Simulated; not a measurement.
# Magnetic state of EuSi3Rh from several starts

A self-consistent run ends on one state, which hangs on the start. Several orders of EuSi3Rh are therefore started and their energies compared.

Main program and level: unnamed code; PBEsol with U = 7.8 eV on Eu f; plane-wave spin-polarised DFT, collinear, default PAW files, self-consistent single point.

In doubt: couplings from runs with rigid moments are approximate, which bears on exchange couplings and what follows from them.

**1. The structure**

It takes space group I4mm (No. 107, tetragonal). The conventional cell has a = 4.211 Å, b = 4.211 Å, c = 9.885 Å, α = 90.00°, β = 90.00°, γ = 90.00°. Nearest to Eu lie 12 Si at 3.10 to 3.33 Å and 5 Rh at 3.34 to 3.44 Å. Si has 1 Rh at 2.38 Å and 4 Si at 2.58 Å and 4 Eu at 3.10 Å nearest. Nearest to Si lie 2 Rh at 2.36 Å and 6 Si at 2.58 to 2.98 Å and 4 Eu at 3.17 to 3.33 Å. Nearest to Rh lie 5 Si at 2.36 to 2.38 Å and 5 Eu at 3.34 to 3.44 Å. Farther neighbours are not listed.

**2. Start 1: ferro +**

A self-consistent run from these starting moments shows which magnetic state they lead to.

All moments start parallel, the simplest order.

Input file input.yaml:

```yaml
crystal:
  lattice:
    - [-2.10541279, 2.10541279, 4.94247854]
    - [2.10541279, -2.10541279, 4.94247854]
    - [2.10541279, 2.10541279, -4.94247854]
  atoms:
    - { symbol: Eu, position: [0.00259522, 0.00259522, 0.0], spin: 7.0 }
    - { symbol: Si, position: [0.41406473, 0.41406473, 0.0] }
    - { symbol: Si, position: [0.26334815, 0.76334815, 0.5] }
    - { symbol: Si, position: [0.76334815, 0.26334815, 0.5] }
    - { symbol: Rh, position: [0.65464475, 0.65464475, 0.0] }
magnetization:
  spin_polarized: true
kpoints:
  mp_grid: { grid: [12, 12, 12] }
hamiltonian:
  xc: pbesol
  hubbard:
    sites: [{ species: Eu, l: f, u_eff: 7.8 }]
    projectors: ortho-atomic
scf:
  occupations: { method: fermi_dirac, width: 0.05 }
  lower_state_search: "off"
checkpoint:
  write: ground.run
  compress: false
  write_wavefunctions: false
  write_every: 100000
```

Started as:

```
$ dft run input.yaml --threads 4 --pin off --max-ram 8192MiB --backend cpu --events-out ev --progress --plain --runs-dir out
```

Numbers of over 12 decimals in the logs are rounded to 6 here.

What it wrote:

```text
Engine: dft, aarch64-unknown-linux-gnu
Pseudopotentials: kind: paw
Pseudopotential: Eu, paw, valence charge 17, recommended cutoff 420 eV (normal), Eu.paw
Pseudopotential: Si, paw, valence charge 4, recommended cutoff 420 eV (normal), Si.paw
Pseudopotential: Rh, paw, valence charge 17, recommended cutoff 420 eV (normal), Rh.paw
Functional definition: PBEsol
  exchange = pbesol_x
  correlation = pbesol_c
Crystal: 5 atoms, lattice volume = 87.635 Å³
Basis set: ecut = 420 eV, 1669 PW (Γ)
Bands: 32, of which v1, the nominal top of the filled ones, is band 23 counted from 1 (22 counted from 0)
Symmetry: 8 space group operations
Space group: I4mm (ITA 107), of the structure as read, at distance tolerance 4.4e-5 Å
Magnetic group: BNS 107.227 (UNI 887), of the structure as read, at distance tolerance 4.4e-5 Å
k-points: 163 of 1728 (time reversal used)
Non-local potential: Eu, projectors of the file, l = 0: 3, l = 1: 2, l = 2: 2, l = 3: 3
Non-local potential: Si, projectors of the file, l = 0: 2, l = 1: 2, l = 2: 2
Non-local potential: Rh, projectors of the file, l = 0: 3, l = 1: 2, l = 2: 2, l = 3: 1
PAW form: soft (Blöchl's): semilocal exchange-correlation on the pseudo side does not see the compensation charge
PAW frozen core: Eu, regenerated for the run's functional, and the local potential with it (the file was generated under x = pbe(κ = 0.804, μ = 0.219515), c = pbe(β = 0.066725))
PAW frozen core: Si, regenerated for the run's functional, and the local potential with it (the file was generated under x = pbe(κ = 0.804, μ = 0.219515), c = pbe(β = 0.066725))
PAW frozen core: Rh, regenerated for the run's functional, and the local potential with it (the file was generated under x = pbe(κ = 0.804, μ = 0.219515), c = pbe(β = 0.066725))
PAW one-centre angular grid: Eu, 590 points (default); XC on 64 Gauss nodes
PAW one-centre angular grid: Si, 110 points (default); XC on 64 Gauss nodes
PAW one-centre angular grid: Rh, 590 points (default); XC on 64 Gauss nodes
Initial density: superposition of atomic densities (chi_scale 0.1, normalization cell)
Starting moments: Σ|m| = 7 μB on 1 of 5 sites
Initial wavefunctions: pseudopotential atomic-orbital guess
Functional: x = pbesol(κ = 0.804, μ = 0.123457), c = pbesol(β = 0.046)
SCF iter   1: F=—  HF=-16870.026430 eV  |F-HF|=—  |Δ(HF+E_count)|=         —  Δρ=2.21e-1 (↑2.21e-1 ↓1.69e-1)  dr2=8.54e0  dr2_m=2.94e1  M=7.242 μB ∫|m|=7.498 μB  β_m=1.00  ethr=3.10e-3  ⟨swp⟩=6.6  Hψ=46422  notcnv=0
preconditioner: auto → Kerker (q_TF=auto, 2.450 Å⁻¹)  [metal: Δε(μ)=0.002 eV  Ē_g=10.522 eV  σ=0.050 eV  W_gap=0.01  n_scr=22 (ndim 8)  ℏωp=23.8 eV  f_vac=0.000  D(μ)=1.96/eV (n_scr^D=10)]
spin=Collinear: Kerker preconditioning applied to the charge; magnetization (m = ρ↑ − ρ↓) channel mixes plain (no charge-response kernel on spin).
SCF iter   2: F=—  HF=-16862.373501 eV  |F-HF|=—  |Δ(HF+E_count)|=    7.65e0  Δρ=3.84e-2 (↑3.84e-2 ↓2.05e-2)  dr2=1.07e0  dr2_m=5.03e-1  M=7.041 μB ∫|m|=7.293 μB  β_m=1.00  ethr=3.10e-3  ⟨swp⟩=3.4  Hψ=26455  notcnv=0  defer=671
SCF iter   3: F=—  HF=-16865.555909 eV  |F-HF|=—  |Δ(HF+E_count)|=    3.18e0  Δρ=1.44e-2 (↑1.44e-2 ↓9.11e-3)  dr2=4.57e-1  dr2_m=1.96e-2  M=6.995 μB ∫|m|=7.208 μB  β_m=1.00  ethr=2.33e-3  ⟨swp⟩=2.8  Hψ=16712  notcnv=0  defer=701
SCF iter   4: F=—  HF=-16867.867715 eV  |F-HF|=—  |Δ(HF+E_count)|=    2.31e0  Δρ=1.49e-2 (↑1.49e-2 ↓2.28e-3)  dr2=1.38e-1  dr2_m=4.91e-2  M=6.926 μB ∫|m|=7.127 μB  β_m=0.30  ethr=9.94e-4  ⟨swp⟩=4.3  Hψ=21626  notcnv=0  defer=701
SCF iter   5: F=—  HF=-16869.632544 eV  |F-HF|=—  |Δ(HF+E_count)|=    1.76e0  Δρ=5.22e-3 (↑5.22e-3 ↓3.54e-3)  dr2=7.04e-3  dr2_m=1.37e-2  M=6.957 μB ∫|m|=7.151 μB  β_m=1.00  ethr=3.00e-4  ⟨swp⟩=3.0  Hψ=19755  notcnv=0  defer=602
SCF iter   6: F=—  HF=-16870.364234 eV  |F-HF|=—  |Δ(HF+E_count)|=   7.32e-1  Δρ=1.60e-3 (↑1.60e-3 ↓1.49e-3)  dr2=2.68e-3  dr2_m=8.72e-4  M=6.961 μB ∫|m|=7.151 μB  β_m=1.00  ethr=1.53e-5  ⟨swp⟩=2.5  Hψ=21538  notcnv=0  defer=597
SCF iter   7: F=—  HF=-16870.702496 eV  |F-HF|=—  |Δ(HF+E_count)|=   3.38e-1  Δρ=8.43e-4 (↑8.43e-4 ↓7.81e-4)  dr2=1.72e-4  dr2_m=4.65e-4  M=6.959 μB ∫|m|=7.148 μB  β_m=0.30  ethr=5.82e-6  ⟨swp⟩=2.5  Hψ=21556  notcnv=0  defer=591
SCF iter   8: F=—  HF=-16870.833881 eV  |F-HF|=—  |Δ(HF+E_count)|=   1.31e-1  Δρ=9.30e-4 (↑8.99e-4 ↓9.30e-4)  dr2=9.67e-5  dr2_m=6.26e-4  M=6.959 μB ∫|m|=7.147 μB  β_m=0.30  ethr=3.74e-7  ⟨swp⟩=3.0  Hψ=19191  notcnv=0  defer=583
SCF iter   9: F=—  HF=-16870.896430 eV  |F-HF|=—  |Δ(HF+E_count)|=   6.25e-2  Δρ=1.94e-3 (↑1.94e-3 ↓8.06e-4)  dr2=1.23e-3  dr2_m=1.46e-3  M=6.955 μB ∫|m|=7.142 μB  β_m=0.30  ethr=2.10e-7  ⟨swp⟩=3.1  Hψ=24224  notcnv=0  defer=583
SCF iter  10: F=—  HF=-16870.926894 eV  |F-HF|=—  |Δ(HF+E_count)|=   3.05e-2  Δρ=8.11e-4 (↑8.11e-4 ↓7.40e-4)  dr2=1.40e-5  dr2_m=4.80e-4  M=6.959 μB ∫|m|=7.145 μB  β_m=0.30  ethr=2.10e-7  ⟨swp⟩=2.8  Hψ=18010  notcnv=0  defer=583
SCF iter  11: F=—  HF=-16870.942892 eV  |F-HF|=—  |Δ(HF+E_count)|=   1.60e-2  Δρ=6.96e-4 (↑4.09e-4 ↓6.96e-4)  dr2=2.15e-4  dr2_m=2.03e-4  M=6.961 μB ∫|m|=7.146 μB  β_m=1.00  ethr=3.04e-8  ⟨swp⟩=3.3  Hψ=23428  notcnv=0  defer=580
SCF iter  12: F=—  HF=-16870.951918 eV  |F-HF|=—  |Δ(HF+E_count)|=   9.03e-3  Δρ=3.50e-4 (↑3.50e-4 ↓2.10e-4)  dr2=1.98e-4  dr2_m=1.46e-5  M=6.961 μB ∫|m|=7.146 μB  β_m=0.30  ethr=3.04e-8  ⟨swp⟩=3.0  Hψ=18630  notcnv=0  defer=580
Mixer restart at iter 12: flushing history
spin-set hold released at iteration 12 (settled: charge residual and site-moment steps within their bounds): the magnetisation degrees of freedom join the quasi-Newton model from the next iteration; the mixer history was flushed
SCF iter  13: F=—  HF=-16870.955250 eV  |F-HF|=—  |Δ(HF+E_count)|=   3.33e-3  Δρ=2.04e-4 (↑9.86e-5 ↓2.04e-4)  dr2=2.63e-5  dr2_m=1.40e-5  M=6.960 μB ∫|m|=7.145 μB  β_m=0.58  ethr=3.04e-8  ⟨swp⟩=2.5  Hψ=16621  notcnv=0  defer=580
SCF iter  14: F=—  HF=-16870.958650 eV  |F-HF|=—  |Δ(HF+E_count)|=   3.40e-3  Δρ=1.50e-4 (↑1.50e-4 ↓1.29e-4)  dr2=5.66e-5  dr2_m=2.36e-6  M=6.961 μB ∫|m|=7.145 μB  β_m=0.53  ethr=3.04e-8  ⟨swp⟩=3.0  Hψ=18059  notcnv=0  defer=580
SCF iter  15: F=—  HF=-16870.958672 eV  |F-HF|=—  |Δ(HF+E_count)|=   2.22e-5  Δρ=1.18e-4 (↑1.18e-4 ↓6.87e-5)  dr2=1.78e-6  dr2_m=6.91e-6  M=6.960 μB ∫|m|=7.144 μB  β_m=0.76  ethr=3.04e-8  ⟨swp⟩=2.0  Hψ=16202  notcnv=0  defer=576
SCF iter  16: F=—  HF=-16870.958675 eV  |F-HF|=—  |Δ(HF+E_count)|=   2.27e-6  Δρ=3.18e-5 (↑3.18e-5 ↓1.68e-5)  dr2=8.55e-7  dr2_m=3.47e-7  M=6.960 μB ∫|m|=7.144 μB  β_m=0.87  ethr=3.87e-9  ⟨swp⟩=2.0  Hψ=16081  notcnv=0  defer=575
SCF iter  17: F=—  HF=-16870.958675 eV  |F-HF|=—  |Δ(HF+E_count)|=   1.65e-7  Δρ=1.80e-5 (↑1.80e-5 ↓1.67e-5)  dr2=1.46e-6  dr2_m=6.00e-9  M=6.960 μB ∫|m|=7.144 μB  β_m=0.64  ethr=1.86e-9  ⟨swp⟩=2.0  Hψ=17106  notcnv=0  defer=572
SCF iter  18: F=-16870.958675 eV  HF=-16870.958675 eV  |F-HF|=1.89e-10  |Δ(HF+E_count)|=   2.16e-7  Δρ=1.02e-6 (↑8.65e-7 ↓1.02e-6)  dr2=1.61e-9  dr2_m=4.80e-10  M=6.960 μB ∫|m|=7.144 μB  ethr=2.17e-10  ⟨swp⟩=10.5  Hψ=47840  notcnv=0
SCF 1 converged in 18 iterations: F = -16870.958675 eV  dr2 = 1.61e-9
  greatest PAW one-centre occupation: 1.000 electrons in one spin orbital (limit 2), on the Eu atom at site 0 (counted from 0), in its partial waves of l = 0
SCF converged after 18 iterations
Magnetization: 6.9601 μB (26.4800 up, 19.5200 down)
Absolute magnetization: 7.1443 μB (∫|ρ↑−ρ↓|, with the PAW one-centre terms)
Spin contamination: 0.0765 ħ² per cell (⟨S²⟩ above its minimum at these occupations)
Per-site moments (μB) at R_I (Å): [(6.866142, 1.280170), (-0.013115, 0.980976), (-0.014964, 0.975052), (-0.014964, 0.975052), (-0.021158, 0.975052)]
Free energy (F): -16870.958675 eV
Harris-Foulkes:  -16870.958675 eV  (|F-HF|=1.89e-10)
Internal energy: -16870.945264 eV  (E = F + TS)
E sigma→0 (E₀):  -16870.951969 eV
Entropy (-TS):   -0.013411 eV (-2.682 meV/atom)
Fermi energy:    12.601696 eV
--- Per-component energies (eV) ---
  E_band       = -145.845426
  E_kinetic    = 1053.960110
  E_local      = -4606.625580  (includes V_loc(G=0)·N_el)
  E_nonlocal   = 912.129850
  E_hartree    = 1826.659484
  E_xc         = -565.170148
  E_vxc        = -626.908612  (∫ρ·V_xc dr)
  E_hubbard    = 0.365668  (on-site DFT+U / exact-exchange correction)
  E_vhub       = -26.295931  (the Hubbard potential's part of the band-sum identity)
  E_paw        = -11309.589644  (= ΣΔE_a)
  E_vpaw       = -505.425168  (= ΣTr[D̂ρ^β])
  E_aug_tail   = 0.000879  (compensation charges beyond the density's cutoff)
  E_ewald      = -4183.633595
  E_core_change = 0.957713  (= ΣΔE_core)
  E_smearing   = -0.013411  (= −TS)
  E_closure    = -0.000000  (closes the sum)
  Σ components = -16870.958675   (vs F -16870.958675, Δ=0.00e0)
Occupation matrices written to <dir>
```

The job ended after 65 s (4 threads of Arm Neoverse V1, shared host; peak memory 1 GiB).

Site moment by atom:

```tsv
atom	site moment (μB)
Eu1	6.87
Si2	-0.01
Si3	-0.01
Si4	-0.01
Rh5	-0.02
```

The run ends ferromagnetic, with moments up to 6.87 μB.

**3. Start 2: antiferro q=(0,0,1/2) +−**

Wavevectors q are in fractions of the reciprocal vectors of the first cell as typed.

Opposed moments come next; the k mesh has the same density, so that energies compare.

This order needs a doubled cell of 10 atoms.

input.yaml, the sections that differ from step 2:

```yaml
crystal:
  lattice:
    - [-2.10541279, 2.10541279, 4.94247854]
    - [2.10541279, -2.10541279, 4.94247854]
    - [4.21082558, 4.21082558, -9.88495708]
  atoms:
    - { symbol: Eu, position: [0.00259522, 0.00259522, 0.0], spin: 7.0 }
    - { symbol: Eu, position: [0.00259522, 0.00259522, 0.5], spin: -7.0 }
    - { symbol: Si, position: [0.41406473, 0.41406473, 0.0] }
    - { symbol: Si, position: [0.41406473, 0.41406473, 0.5] }
    - { symbol: Si, position: [0.26334815, 0.76334815, 0.25] }
    - { symbol: Si, position: [0.26334815, 0.76334815, 0.75] }
    - { symbol: Si, position: [0.76334815, 0.26334815, 0.25] }
    - { symbol: Si, position: [0.76334815, 0.26334815, 0.75] }
    - { symbol: Rh, position: [0.65464475, 0.65464475, 0.0] }
    - { symbol: Rh, position: [0.65464475, 0.65464475, 0.5] }
kpoints:
  mp_grid: { grid: [12, 12, 6] }
# magnetization, hamiltonian, scf, checkpoint: as in step 2
```

What it wrote:

```text
[...]
Crystal: 10 atoms, lattice volume = 175.271 Å³
Basis set: ecut = 420 eV, 3407 PW (Γ)
Bands: 64, of which v1, the nominal top of the filled ones, is band 46 counted from 1 (45 counted from 0)
Symmetry: 4 space group operations
[...]
k-points: 154 of 864 (time reversal used)
[...]
Starting moments: Σ|m| = 14 μB on 2 of 10 sites
Starting magnetic order: antiferromagnet; a translation exchanges its spin sublattices: spin-degenerate at every k-point
[...]
SCF iter   1: F=—  HF=-33740.190763 eV  |F-HF|=—  |Δ(HF+E_count)|=         —  Δρ=1.97e-1 (↑1.97e-1 ↓1.97e-1)  dr2=1.72e1  dr2_m=5.88e1  M=0.000 μB ∫|m|=14.971 μB  β_m=1.00  ethr=3.10e-3  ⟨swp⟩=6.4  Hψ=42468  notcnv=0  defer=605
[...]
SCF iter  18: F=-33741.919699 eV  HF=-33741.919699 eV  |F-HF|=3.86e-10  |Δ(HF+E_count)|=   3.97e-7  Δρ=9.44e-7 (↑9.44e-7 ↓9.44e-7)  dr2=3.29e-9  dr2_m=9.65e-10  M=0.000 μB ∫|m|=14.298 μB  ethr=1.09e-10  ⟨swp⟩=2.0  Hψ=26942  notcnv=0
SCF 1 converged in 18 iterations: F = -33741.919699 eV  dr2 = 3.29e-9
[...]
SCF converged after 18 iterations
Magnetization: 0.0000 μB (46.0000 up, 46.0000 down)
Absolute magnetization: 14.2973 μB (∫|ρ↑−ρ↓|, with the PAW one-centre terms)
[...]
Per-site moments (μB) at R_I (Å): [(6.874597, 1.280170), (-6.874597, 1.280170), (0.00236, 0.980976), (-0.00236, 0.980976), (-5.592604434699911e-17, 0.975052), (-4.527123137914799e-17, 0.975052), (-6.025774809179076e-17, 0.975052), (-1.8140812442066081e-16, 0.975052), (-0.010107, 0.975052), (0.010107, 0.975052)]
Free energy (F): -33741.919699 eV
[...]
Internal energy: -33741.892491 eV  (E = F + TS)
E sigma→0 (E₀):  -33741.906095 eV
Entropy (-TS):   -0.027207 eV (-2.721 meV/atom)
Fermi energy:    12.603514 eV
[...]
Occupation matrices written to <dir>
```

The job ended after 84 s (4 threads; peak memory 2.6 GiB; 5.6 min of CPU time).

Site moment by atom:

```tsv
atom	site moment (μB)
Eu1	6.87
Eu2	-6.87
Si3	0.00
Si4	0.00
Si5	0.00
Si6	0.00
Si7	0.00
Si8	0.00
Rh9	-0.01
Rh10	0.01
```

The run ends antiferromagnetic, with moments up to 6.87 μB, 0.235 meV an atom below the first run in free energy.

**4. Start 3: antiferro q=(1/2,1/2,1/2) +−**

A self-consistent run from these starting moments shows which magnetic state they lead to.

This order needs a doubled cell of 10 atoms.

This run holds the same structure in another cell (a 5.770 → 11.540 Å, b 5.770 → 9.885 Å, c 11.540 → 4.211 Å, α 137.2 → 90.0°, β 137.2 → 68.6°, γ 62.1 → 31.1°).

input.yaml, the sections that differ from step 3:

```yaml
crystal:
  lattice:
    - [-4.21082558, 4.21082558, 9.88495708]
    - [0.0, 0.0, 9.88495708]
    - [0.0, 4.21082558, 0.0]
  atoms:
    - { symbol: Eu, position: [0.0, 0.00259522, 0.0], spin: 7.0 }
    - { symbol: Eu, position: [0.5, 0.00259522, 0.0], spin: -7.0 }
    - { symbol: Si, position: [0.0, 0.41406473, 0.0] }
    - { symbol: Si, position: [0.5, 0.41406473, 0.0] }
    - { symbol: Si, position: [0.5, 0.76334815, 0.5] }
    - { symbol: Si, position: [0.0, 0.76334815, 0.5] }
    - { symbol: Si, position: [0.0, 0.26334815, 0.5] }
    - { symbol: Si, position: [0.5, 0.26334815, 0.5] }
    - { symbol: Rh, position: [0.0, 0.65464475, 0.0] }
    - { symbol: Rh, position: [0.5, 0.65464475, 0.0] }
kpoints:
  mp_grid: { grid: [6, 12, 12] }
# magnetization, hamiltonian, scf, checkpoint: as in step 3
```

What it wrote:

```text
[...]
Free energy (F): -33741.924471 eV
[...]
Internal energy: -33741.898256 eV  (E = F + TS)
E sigma→0 (E₀):  -33741.911363 eV
Entropy (-TS):   -0.026214 eV (-2.621 meV/atom)
Fermi energy:    12.597679 eV
[...]
Occupation matrices written to <dir>
[key lines of the parts left out:]
SCF converged after 18 iterations
Magnetization: 0.0000 μB (46.0000 up, 46.0000 down)
```

Run time: 67 s. Hardware: 4 threads; peak memory 1.8 GiB.

Site moment by atom:

```tsv
atom	site moment (μB)
Eu1	6.87
Eu2	-6.87
Si3	0.01
Si4	-0.01
Si5	0.01
Si6	-0.01
Si7	0.01
Si8	-0.01
Rh9	0.00
Rh10	0.00
```

The run ends antiferromagnetic, with moments up to 6.87 μB, 0.712 meV an atom below the first run in free energy.

**5. Order 4, typed as antiferro q=(0,1/2,0) +−**

This order needs a doubled cell of 10 atoms.

This run holds the same structure in another cell (a 11.540 → 5.770 Å, b 9.885 → 11.540 Å, c 4.211 → 5.770 Å, α 90.0 → 137.2°, β 68.6 → 137.2°, γ 31.1 → 62.1°).

input.yaml, the sections that differ from step 4:

```yaml
crystal:
  lattice:
    - [-2.10541279, 2.10541279, 4.94247854]
    - [4.21082558, -4.21082558, 9.88495708]
    - [2.10541279, 2.10541279, -4.94247854]
  atoms:
    - { symbol: Eu, position: [0.00259522, 0.00129761, 0.0], spin: 7.0 }
    - { symbol: Eu, position: [0.00259522, 0.50129761, 0.0], spin: -7.0 }
    - { symbol: Si, position: [0.41406473, 0.207032365, 0.0] }
    - { symbol: Si, position: [0.41406473, 0.707032365, 0.0] }
    - { symbol: Si, position: [0.26334815, 0.381674075, 0.5] }
    - { symbol: Si, position: [0.26334815, 0.881674075, 0.5] }
    - { symbol: Si, position: [0.76334815, 0.131674075, 0.5] }
    - { symbol: Si, position: [0.76334815, 0.631674075, 0.5] }
    - { symbol: Rh, position: [0.65464475, 0.327322375, 0.0] }
    - { symbol: Rh, position: [0.65464475, 0.827322375, 0.0] }
kpoints:
  mp_grid: { grid: [12, 6, 12] }
# magnetization, hamiltonian, scf, checkpoint: as in step 4
```

What it wrote:

```text
[...]
Crystal: 10 atoms, lattice volume = 175.271 Å³
Basis set: ecut = 420 eV, 3389 PW (Γ)
Bands: 64, of which v1, the nominal top of the filled ones, is band 46 counted from 1 (45 counted from 0)
Symmetry: 2 space group operations
[...]
k-points: 242 of 864 (time reversal used)
[...]
Starting moments: Σ|m| = 14 μB on 2 of 10 sites
[...]
Free energy (F): -33741.918195 eV
[...]
Internal energy: -33741.890839 eV  (E = F + TS)
E sigma→0 (E₀):  -33741.904517 eV
Entropy (-TS):   -0.027356 eV (-2.736 meV/atom)
Fermi energy:    12.602599 eV
[...]
Occupation matrices written to <dir>
[key lines of the parts left out:]
SCF converged after 18 iterations
Magnetization: 0.0000 μB (46.0000 up, 46.0000 down)
```

Run time: 2.5 min. Hardware: 4 threads; peak memory 3.8 GiB; 9.9 min of CPU time.

The run ends antiferromagnetic, with moments up to 6.87 μB, 0.0846 meV an atom below the first run in free energy.

**6. Energies of the orders**

Lowest of the starts tried; no proof of the ground state. Ranking, by row:

```tsv
typed order	final state	order kept	energy over the lowest (meV an atom)	energy (meV a magnetic atom)	largest moment (μB)	net moment (μB a cell)	atoms
antiferro q=(1/2,1/2,1/2) +-	antiferromagnetic	yes	0	0	6.871	0	10
antiferro q=(0,0,1/2) +-	antiferromagnetic	yes	0.477	2.386	6.875	0	10
antiferro q=(0,1/2,0) +-	antiferromagnetic	yes	0.628	3.138	6.871	0	10
ferro +	ferromagnetic	yes	0.712	3.561	6.866	6.96	5
```

**7. Against a Heisenberg model**

Couplings from a run on the lowest state (rigid moments), the nearest shells, then any above a tenth of the largest J:

```tsv
pair	distance (Å)	mean J (meV)	range within the shell (meV)
Eu–Eu	4.21	0.117	0
Eu–Eu	5.77	-0.0498	0
Eu–Eu	5.96	0.0429	0
Eu–Eu	8.29	-0.0698	0
Eu–Eu	8.42	0.0154	0
Eu–Eu	9.42	-0.0146	0
Eu–Eu	9.88	0.103	0
Eu–Eu	10.21	-0.0200	0
Eu–Eu	10.74	0.0175	0
```

With E = −Σ J e·e over ordered pairs, summed pair by pair out to 11.82 Å, the orders cost (meV a magnetic atom):

```tsv
typed order	self-consistent	from the couplings
antiferro q=(1/2,1/2,1/2) +-	0.0	0.0
antiferro q=(0,0,1/2) +-	2.4	2.6
antiferro q=(0,1/2,0) +-	3.1	2.9
ferro +	3.6	3.3
```

**8. Outcome**

| Item | Value |
| --- | --- |
| lowest state found | antiferromagnetic (typed antiferro q=(1/2,1/2,1/2) +−) |
| largest site moment in that state | 6.87 μB |
| net moment a cell in that state | 0 μB |
| next state | antiferromagnetic, 2.39 meV a magnetic atom higher |

In words: Of the runs that finished, the antiferromagnetic state from the start «antiferro q=(1/2,1/2,1/2) +−» lies lowest, with moments up to 6.87 μB, 2.4 meV a magnetic atom below the next, another antiferromagnetic state. The moments on Eu change by no more than 1 % between the orders, so they keep their size. The couplings rank the orders as the self-consistent runs do; the largest miss is 0.258 meV, on an order at 2.39 meV.

What this leaves open: Only free energies at a smearing of 0.05 eV are compared; with states at the Fermi level the differences shift at zero width. Only 4 distinct end states were reached, which is no proof of the ground state: further patterns and wavevectors are not in the ranking. The cell is a computed entry of a database, at its computed volume; whether it is the phase that this substance takes at low temperature was not checked, so the results belong to this structure alone. The program's own search for lower states was off in the run that this rests on. The 4f shell is half filled, so it carries no orbital moment to first order.

[Logs and program files are shortened in this print: banners, set-up blocks, solver, clock and traceback lines can be left out without a mark of their own.]

[Logs are printed without paths, hosts, clocks, repeated set-up lines and the standing remarks that a program may print on its own settings, such as how far it seeks lower states.]

[Hosts, paths, dates, database ids (printed as entryN), source tags and the programs' standing remarks are cut or masked in the printed files.]

[Where a cell is said to come from a database of computed structures, the database is the Materials Project.]
